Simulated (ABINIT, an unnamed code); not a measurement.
# Quasiparticle gap of KI (Fm-3m) in ABINIT, part 3 of 3

How does a plane-wave GW calculation on KI (Fm-3m) run from the first input to the gap?

ABINIT 10.8.3.22 (patched build); PBE and many-body steps on it, plane waves. Known limits of the many-body steps: not at the basis limit; no spin-orbit coupling; coarse k mesh.

So far. Step 4 (Empty states on the mesh, 2×2×2 mesh, 55 bands): On this mesh the gap is 3.962 eV. Step 5 (Screening, 2×2×2 mesh, 51 bands, screening to 98 eV): Local fields lower ε∞ by 18 %. On a Γ-centred mesh this coarse the value itself is usually too large, while a short band sum pulls it down.

## 6. Self-energy, 2×2×2 mesh, 51 bands, screening to 98 eV

The self-energy is evaluated for the states that the input lists, and the levels follow from it, in one-shot runs by the linearised quasiparticle equation.

This step: G0W0 on PBE, plane waves, norm-conserving pseudopotentials.

Contents of run.abi:

```
acell 3*1.0 Angstrom
rprim 
  0.000000000000 3.532775000000 3.532775000000
  3.532775000000 0.000000000000 3.532775000000
  3.532775000000 3.532775000000 -0.000000000000
ntypat 2
znucl 19 53
natom 2
typat 1 2
xred 
  0.000000000000 0.000000000000 0.000000000000
  0.500000000000 0.500000000000 0.500000000000
pp_dirpath "pseudos"
pseudos "K.upf, I.upf"
ecut 33
ngkpt 2 2 2
nshiftk 1
shiftk 0 0 0
kptopt 1
chksymbreak 0
istwfk *1
occopt 1
irdwfk 1
optdriver 4
nband 51
gwcalctyp 0
ecutsigx 33
symsigma 1
nkptgw 1
kptgw 
  0.0000000000 0.0000000000 0.0000000000
bdgw 
  6 12
ecuteps 3.6
irdscr 1
ppmodel 1
indata_prefix "in"
outdata_prefix "out"
tmpdata_prefix "tmp"
```

On the command line:

```sh
abinit run.abi > log
```

Numbers of over 12 decimals in the logs are rounded to 6 here.

What it wrote:

```text
.Version 10.8.3.22 of ABINIT. v10.8.2 released Aug 2026.

 Symmetries : space group Fm -3 m (#225); Bravais cF (face-center cubic)
[... echo of the input left out ...]
== DATASET  1 ==================================================================
-   mpi_nproc: 1, omp_nthreads: -1 (-1 if OMP is not activated)

--- !DatasetInfo
iteration_state: {dtset: 1, }
dimensions: {natom: 2, nkpt: 3, mband: 51, nsppol: 1, nspinor: 1, nspden: 1, mpw: 5434, }
cutoff_energies: {ecut:  33.0, pawecutdg:  -1.0, }
electrons: {nelect:   1.60000000E+01, charge:   0.00000000E+00, occopt:   1.00000000E+00, tsmear:   1.00000000E-02, }

 SIGMA: Calculation of the GW corrections

 Based on a program developped by R.W. Godby, V. Olevano, G. Onida, and L. Reining.
 Incorporated in ABINIT by V. Olevano, G.-M. Rignanese, and M. Torrent.
.Using double precision arithmetic ; gwpc =  8

[... cell and pseudopotentials left out ...]
--------------------------------------------------------------------------------

 ==== K-mesh for the wavefunctions ====
 Number of points in the irreducible wedge :     3
[... list of points left out ...]
 Together with 48 symmetry operations and time-reversal symmetry
 yields     8 points in the full Brillouin Zone.

 ==== Q-mesh for screening function ====
 Number of points in the irreducible wedge :     3
[... list of points left out ...]
 Together with 48 symmetry operations and time-reversal symmetry
 yields     8 points in the full Brillouin Zone.

 vcoul_init : cutoff-mode = AUXILIARY_FUNCTION
 q-points for optical limit:   1
     1)      0.000010    0.000020    0.000030
 setmesh: FFT mesh size selected  =    50x   50x   50
          total number of points  =       125000

 Number of electrons calculated from density =   16.0000; Expected =   16.0000
 average of density, n =  0.026887
 r_s =    2.0707
 omega_plasma =   15.8172 [eV]

 === KS Band Gaps ===
  >>>> For spin  1
   Minimum direct gap =   3.9625 [eV], located at k-point      :   0.0000  0.0000  0.0000
   Fundamental gap    =   3.9625 [eV], Top of valence bands at :   0.0000  0.0000  0.0000
                                       Bottom of conduction at :   0.0000  0.0000  0.0000
 SIGMA fundamental parameters:
 PLASMON POLE MODEL  1
 number of plane-waves for SigmaX                 5329
 number of plane-waves for SigmaC and W            181
 number of plane-waves for wavefunctions          5329
 number of bands                                    51
 number of independent spin polarizations            1
 number of spinorial components                      1
 number of k-points in IBZ                           3
 number of q-points in IBZ                           3
 number of symmetry operations                      48
 number of k-points in BZ                            8
 number of q-points in BZ                            8
 number of frequencies for dSigma/dE                 9
 frequency step for dSigma/dE [eV]                0.25
 number of omega for Sigma on real axis              0
 max omega for Sigma on real axis  [eV]           0.00
 zcut for avoiding poles [eV]                     0.10

 EPSILON^-1 parameters (SCR file):
 dimension of the eps^-1 matrix on file            181
 dimension of the eps^-1 matrix used               181
 number of plane-waves for wavefunctions          5329
 number of bands                                    51
 number of q-points in IBZ                           3
 number of frequencies                               2
 number of real frequencies                          1
 number of imag frequencies                          1

 matrix elements of self-energy operator (all in [eV])

 Perturbative Calculation

--- !SelfEnergy_ee
iteration_state: {dtset: 1, }
kpoint     : [   0.000,    0.000,    0.000, ]
spin       : 1
KS_gap     :    3.962
QP_gap     :    5.587
Delta_QP_KS:    1.625
data: !SigmaeeData |
     Band     E0 <VxcDFT>   SigX SigC(E0)      Z dSigC/dE  Sig(E)    E-E0       E
        6   0.119 -11.197 -13.900   1.787   0.818  -0.222 -11.947  -0.749  -0.631
        7   0.119 -11.197 -13.900   1.787   0.818  -0.222 -11.947  -0.749  -0.631
        8   0.119 -11.197 -13.900   1.787   0.818  -0.222 -11.947  -0.749  -0.631
        9   4.081  -6.337  -2.612  -2.696   0.852  -0.174  -5.461   0.876   4.957
       10   6.624  -7.721  -3.357  -2.652   0.847  -0.181  -6.271   1.450   8.074
       11   6.624  -7.721  -3.357  -2.652   0.847  -0.181  -6.271   1.450   8.074
       12   6.624  -7.721  -3.357  -2.652   0.847  -0.181  -6.271   1.450   8.074

== END DATASET(S) ==============================================================
================================================================================

 -outvars: echo values of variables after computation  --------
           etotal      0.0000000000E+00
            nband          51
             nkpt           3
          spgroup         225
 [... the other variables as echoed above ...]

 Calculation completed.
```

Numbers from this step:

```
G0W0 gap on the points computed              : 5.588 eV
starting gap on the mesh                     : 3.962 eV
k of the valence top                         : 0, 0, 0
k of the conduction bottom                   : 0, 0, 0
Z at the valence top                         : 0.818
Z at the conduction bottom                   : 0.852
least direct G0W0 gap on the computed points : 5.588 eV
```

The gap on the mesh goes from 3.96 eV to 5.59 eV, a correction of +1.63 eV.

Limits: finite bands, cutoff and mesh; no spin-orbit coupling; coarse k mesh. v1 is the top filled band, c1 the lowest empty one. The levels before and after the correction (eV, zero at the valence-band top of each column):

```csv
,conduction bottom,valence top
Kohn-Sham,3.96,0.00
G0W0,5.59,0.00
```

```csv
,level,energy (eV)
Kohn-Sham,Γ v3-v1,0.000
Kohn-Sham,Γ c1,3.962
Kohn-Sham,Γ c2-c4,6.505
G0W0,Γ v3-v1,0.000
G0W0,Γ c1,5.588
G0W0,Γ c2-c4,8.705
```

## 8. Results

| Property | Result |
| --- | --- |
| PBE gap | 3.96 eV, direct |
| G0W0 gap on the mesh | 5.59 eV |
| GW settings | 2×2×2 mesh, 51 bands, screening to 98 eV, Godby-Needs plasmon pole |
| known limits | not at the basis limit; no spin-orbit coupling; coarse k mesh |

What this shows: G0W0 moves the gap on the mesh from 3.96 eV to 5.59 eV (+1.63 eV), with Z of 0.82 and 0.85 at the edges. Local fields lower the RPA ε∞ on this mesh from 3.90 to 3.20; a Γ-centred mesh this coarse tends to raise both, most where the direct gap is narrow, while a short band sum lowers them. Only 1 of the mesh's irreducible points was corrected, so a valley elsewhere could overtake. The dearest step here is «bands along the symmetry lines». Bands and cutoff are finite, so the gap is not at the basis limit. The miss can reach some tenths of an eV and take either sign; the mesh is an error of its own. In the G0W0 run levels were corrected at 1 k point alone, so a gap called «on the mesh» is the least over those, and an edge elsewhere would be missed. The 2×2×2 mesh is coarse for this cell, which bears on the long-range parts of exchange and screening. The many-body steps are scalar-relativistic: spin-orbit coupling is not in them.

[Paths, hosts, dates, memory and timing lines, banners, echoed tables and standing remarks are left out of the program output.]

[Logs are printed without paths, hosts, clocks, repeated set-up lines and the standing remarks that a program may print on its own settings, such as how far it seeks lower states.]

[Runs of the session that timed out or met a known fault of the program may be left out.]

[Hosts, paths, dates, database ids (printed as entryN), source tags and the programs' standing remarks are cut or masked in the printed files.]

[G0W0 gaps are taken among the corrected bands and points alone; a level outside them can change the order at an edge.]

[Where the unnamed code stands beside ABINIT at settings called matched, ABINIT's density can come from a denser mesh and the files from another edition; pairs whose starting gaps differed by over 0.03 eV were left out, so agreement reads better than it is.]
